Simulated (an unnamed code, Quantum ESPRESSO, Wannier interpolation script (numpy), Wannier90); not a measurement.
# TlCrTe2 in the unnamed code and in Quantum ESPRESSO with Wannier90, part 2 of 2

Aim: run one cell of TlCrTe2 through two programs and see how far the Hall conductivities agree.

unnamed code, and Quantum ESPRESSO with Wannier90; PBE, plane waves, spinors with spin–orbit coupling; Wannier interpolation.

So far. Step 4 (Berry-phase sums): On the meshes from coarse to fine the spin Hall component z:xy at 300 K reads 93, 96 and 98 (hbar/e) S/cm. The last step changes it by about 3 %, in the same direction as the step before and not much less, so it is still drifting. Step 5 (Self-consistent run, Quantum ESPRESSO): The run ends ferromagnetic, in the typed pattern.

## 9. Interpolation on dense meshes

The same sums are made on Wannier90's model.

A script takes Wannier90's subspace and gauge as they are, with no iterations of its own, and reads the exact spin matrices. Pairs of states closer than 0.02 eV are damped in the spin and orbital sums (the key broadening serves the optics alone). Meshes are rounded to multiples of the Wannier mesh, and the results are averaged over the point group, which imposes its zeros and equalities. Vectors are given as (σ_yz, σ_zx, σ_xy). The axis is that of the majority spin, which the programs print as a positive magnetization (up less down electrons); the magnetic moment of electrons points against their spin, so papers that count along it give the other sign.

berry.in reads:

```
seed = w
model = wannier90
reduce_mesh = true
fermi_energy = 9.77693
temperature = 300
threads = 4
electrons = 31
moments = -0.000 -0.000 3.188  -0.000 -0.000 -0.010  -0.000 0.000 -0.133  -0.000 0.000 -0.133
meshes = 20 20 15  40 40 30  60 60 45
outer_window = -3.19 20.81
frozen_window = -3.19 12.78
broadening = 0.05
plane = -0.5 -0.5 -0.0  1 0 0  0 1 0
plane_points = 61
node_window = 0.2
node_mesh = 10
```

Run with:

```console
python berry.py berry.in
```

Wall time 58 s (4 threads of Arm Neoverse V1, shared host); peak memory 0.5 GiB.

The model follows the run's bands within 1.5 eV of the Fermi energy to 35 meV r.m.s. and 191 meV at worst, inside the 50 and 400 meV that were set as limits.

On the meshes from coarse to fine the Hall conductivity along the spin axis at 300 K reads -101, -123 and -122 S/cm. The last step changes it by under 1 %.

On the meshes from coarse to fine the spin Hall component z:xy at 300 K reads 112, 123 and 123 (hbar/e) S/cm. The last step changes it by under 1 %, so at the Fermi energy the sum has settled for this model.

## 10. The two chains compared

Potentials: norm-conserving in the unnamed code, norm-conserving in Quantum ESPRESSO (PseudoDojo in both, but not the same files for Te). Cutoffs 1020 and 1088.5 eV, self-consistent meshes 6×6×3 and 8×8×4, smearing 0.05 and 0.136 eV.

```
                                              quantity  unnamed  Quantum ESPRESSO
          Hall conductivity along the spin axis (S/cm)      -89              -122
                spin Hall conductivity ((hbar/e) S/cm)       98               123
miss along the path near the Fermi energy, r.m.s. (eV)  0.02545            0.0347
```

The runs together. The anomalous Hall conductivity by shift of the Fermi energy, zero at the neutral filling:

```
shift of the Fermi energy (eV)  unnamed (S/cm)  Quantum ESPRESSO (S/cm)
                         -1.50            137                     70.8
                         -1.35           -1.2                    -58.8
                         -1.20            120                      116
                         -1.05            586                      465
                         -0.95            458                      346
                         -0.80          -13.2                      1.5
                         -0.65           -213                     -167
                         -0.50           -228                     -233
                         -0.35           -138                     -142
                         -0.20          -82.2                     -112
                         -0.05          -95.2                     -138
                          0.00          -89.1                     -122
                          0.05          -35.5                    -72.4
                          0.20           67.3                     51.2
                          0.35            188                      198
                          0.50            330                      428
                          0.65           96.9                     49.3
                          0.80           -363                     -318
                          0.95           -444                     -349
                          1.05           -433                     -367
                          1.20           -670                     -750
                          1.35           -815                     -631
                          1.50           -679                     -632
```

## 11. A check by hand

The volume an atom is 29.07 Å³, and its cube root, d = 3.07 Å, serves as a length scale. One conductance quantum over that length gives (e²/h)/d = 3.874×10⁻⁵ S / 3.07×10⁻⁸ cm = 1262 S/cm. The computed -122 S/cm is -0.10 of that. For a sample with a resistivity of 50 μΩ cm (σ = 2×10⁴ S/cm, a value assumed for the example) the Hall angle would be -122/20000 = -0.61 %.

## 12. What came out

- Hall conductivity along the spin axis, the unnamed code: -89 S/cm
- Hall conductivity along the spin axis, Quantum ESPRESSO: -122 S/cm
- spin Hall conductivity, the unnamed code: 98 (hbar/e) S/cm
- spin Hall conductivity, Quantum ESPRESSO: 123 (hbar/e) S/cm

**Reading.** The Hall conductivities, -89 and -122, differ by 27 % of the larger, more than the last mesh step of either sum. The cause can lie in the models or in the self-consistent states themselves; these runs don't tell which. The spin Hall conductivities, 98 and 123, differ by 20 % of the larger, more than the last mesh step of either sum. The cause can lie in the models or in the self-consistent states themselves; these runs don't tell which. A shift of the Fermi energy by ±0.1 eV moves the largest component of the unnamed-code model between -95.2 and 15.2 S/cm, so doping, disorder or another functional can change it much. The Nernst value follows the slope of the Hall curve: the Mott formula on that slope gives -0.44 A/(m K) against -0.46 from the full integral. Over the scan the two curves (xy) lie furthest apart at a shift of 1.35 eV (-815 against -631), which is 19 % of the larger curve's peak. Both models are summed by one script on like meshes, so this tests the states and the Wannier functions, not the sum. The spin operators differ too: projected for the unnamed code, exact for Quantum ESPRESSO. postw90, at 0 K, on coarse meshes and at the typed Fermi energy, gives a Hall vector of (1, 0, -1420) S/cm on 16×16×12; sums at 0 K on such meshes scatter widely, and this one lies far from the dense value. From the self-consistent run with spin–orbit coupling to the sums, without any relaxation, topology or separate path step: 26 core-minutes on shared hosts (the first also minimised its own functions). The self-consistent runs give net moments of 3.11 and 3.07 μB a cell. In the results only the spin Hall component with the spin along the moments is given; where spin–orbit splittings are small, it also hangs on the damping of close pairs (0.02 eV here). Only the intrinsic part is computed; wherever there are carriers, scattering adds side-jump and skew parts of either sign. The typed magnetic state was kept; it was not shown to be the lowest, and a real sample may order otherwise. The cell comes from a database of computed structures and need not be a phase that has been made.

[Logs and program files are shortened in this print: banners, set-up blocks, solver, clock and traceback lines can be left out without a mark of their own.]

[Logs are printed without paths, hosts, clocks, repeated set-up lines and the standing remarks that a program may print on its own settings, such as how far it seeks lower states.]

[Hosts, paths, dates, database ids (printed as entryN), source tags and the programs' standing remarks are cut or masked in the printed files.]

[Where a cell is said to come from a database of computed structures, the database is the Materials Project.]

[Lattice constants of own cells that a recipe calls measured were typed without a cited source.]

[This study's Quantum ESPRESSO runs used version 7.5.]
